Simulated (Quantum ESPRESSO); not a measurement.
Some values are withheld and marked by numbers in brackets.

```
! title: Monolayer T-MgI2, strain +1 %: surface electronic structure
! method: DFT, PBEsol, plane waves, ultrasoft GBRV pseudopotentials, scalar-relativistic
! program: Quantum ESPRESSO 7.5
! settings of one run: cutoff 544.2 eV, 6×6×1 k-mesh, fd occupations, smearing width 0.02 eV, gbrv-pbesol-1.5, 20 bands, spectral half width 0.2 eV, supercell matrix ([1, 0, 0], [0, 1, 0], [0, 0, 1]), primitive lattice ([4.1814, 0.0, 0.0], [-2.0907, 3.621197, 0.0], [0.0, 0.0, 18.439999]) Å, weights of the smooth orbitals' plane-wave coefficients, renormalised
! notes: Spin–orbit coupling is left out, which matters for the heavy atoms here. The affinity uses the Kohn–Sham gap, which is too small, so the true affinity is lower and the true ionisation potential usually higher.
! ionisation potential: [1]
! electron affinity (Kohn–Sham): 2.84 eV
CELL_PARAMETERS angstrom
4.18140 0.00000 0.00000
-2.09070 3.62120 0.00000
0.00000 0.00000 18.44000
ATOMIC_POSITIONS crystal
I 0.33333 0.66667 0.58891
Mg 0.00000 0.00000 0.50000
I 0.66667 0.33333 0.41109
```

Q: Give the missing entries.

[1] ionisation potential (MgI2): 6.50 eV. The valence top of monolayer T-MgI2, strain +1 % lies 6.50 eV below the vacuum and the lowest empty level 2.84 eV.

Wall times in the study that this comes from, which may hold more runs than are used here (MgI2, 3 atoms, cutoff 544.2 eV), on shared hosts:

| program | run | level | k-mesh | hardware | wall time |
| --- | --- | --- | --- | --- | --- |
| Quantum ESPRESSO's pw.x | relaxation of atoms | PBEsol+D3(BJ) | 6×6×1 | 8 MPI ranks of Arm Neoverse V1 | 32 s |
| Quantum ESPRESSO's pw.x | SCF | PBEsol | 6×6×1 | 8 MPI ranks of Arm Neoverse V1 | 6.7 s |
| Quantum ESPRESSO's pp.x and average.x | post-processing | PBEsol | 6×6×1 | 1 thread of Arm Neoverse V1 | 2.3 s |
| Quantum ESPRESSO's pw.x | bands at fixed density | PBEsol | – | 8 MPI ranks of Arm Neoverse V1 | 15 s |

Each time is that of one step. Some steps read the files of earlier runs, which need not all be listed here.

[Logs are printed without paths, hosts, clocks, repeated set-up lines and the standing remarks that a program may print on its own settings, such as how far it seeks lower states.]

[Hosts, paths, dates, database ids (printed as entryN), source tags and the programs' standing remarks are cut or masked in the printed files.]

[Maps of the electrostatic potential energy from the unnamed code leave out the sawtooth potential of an applied field or a dipole correction, so their vacuum need not be flat; work functions include it.]
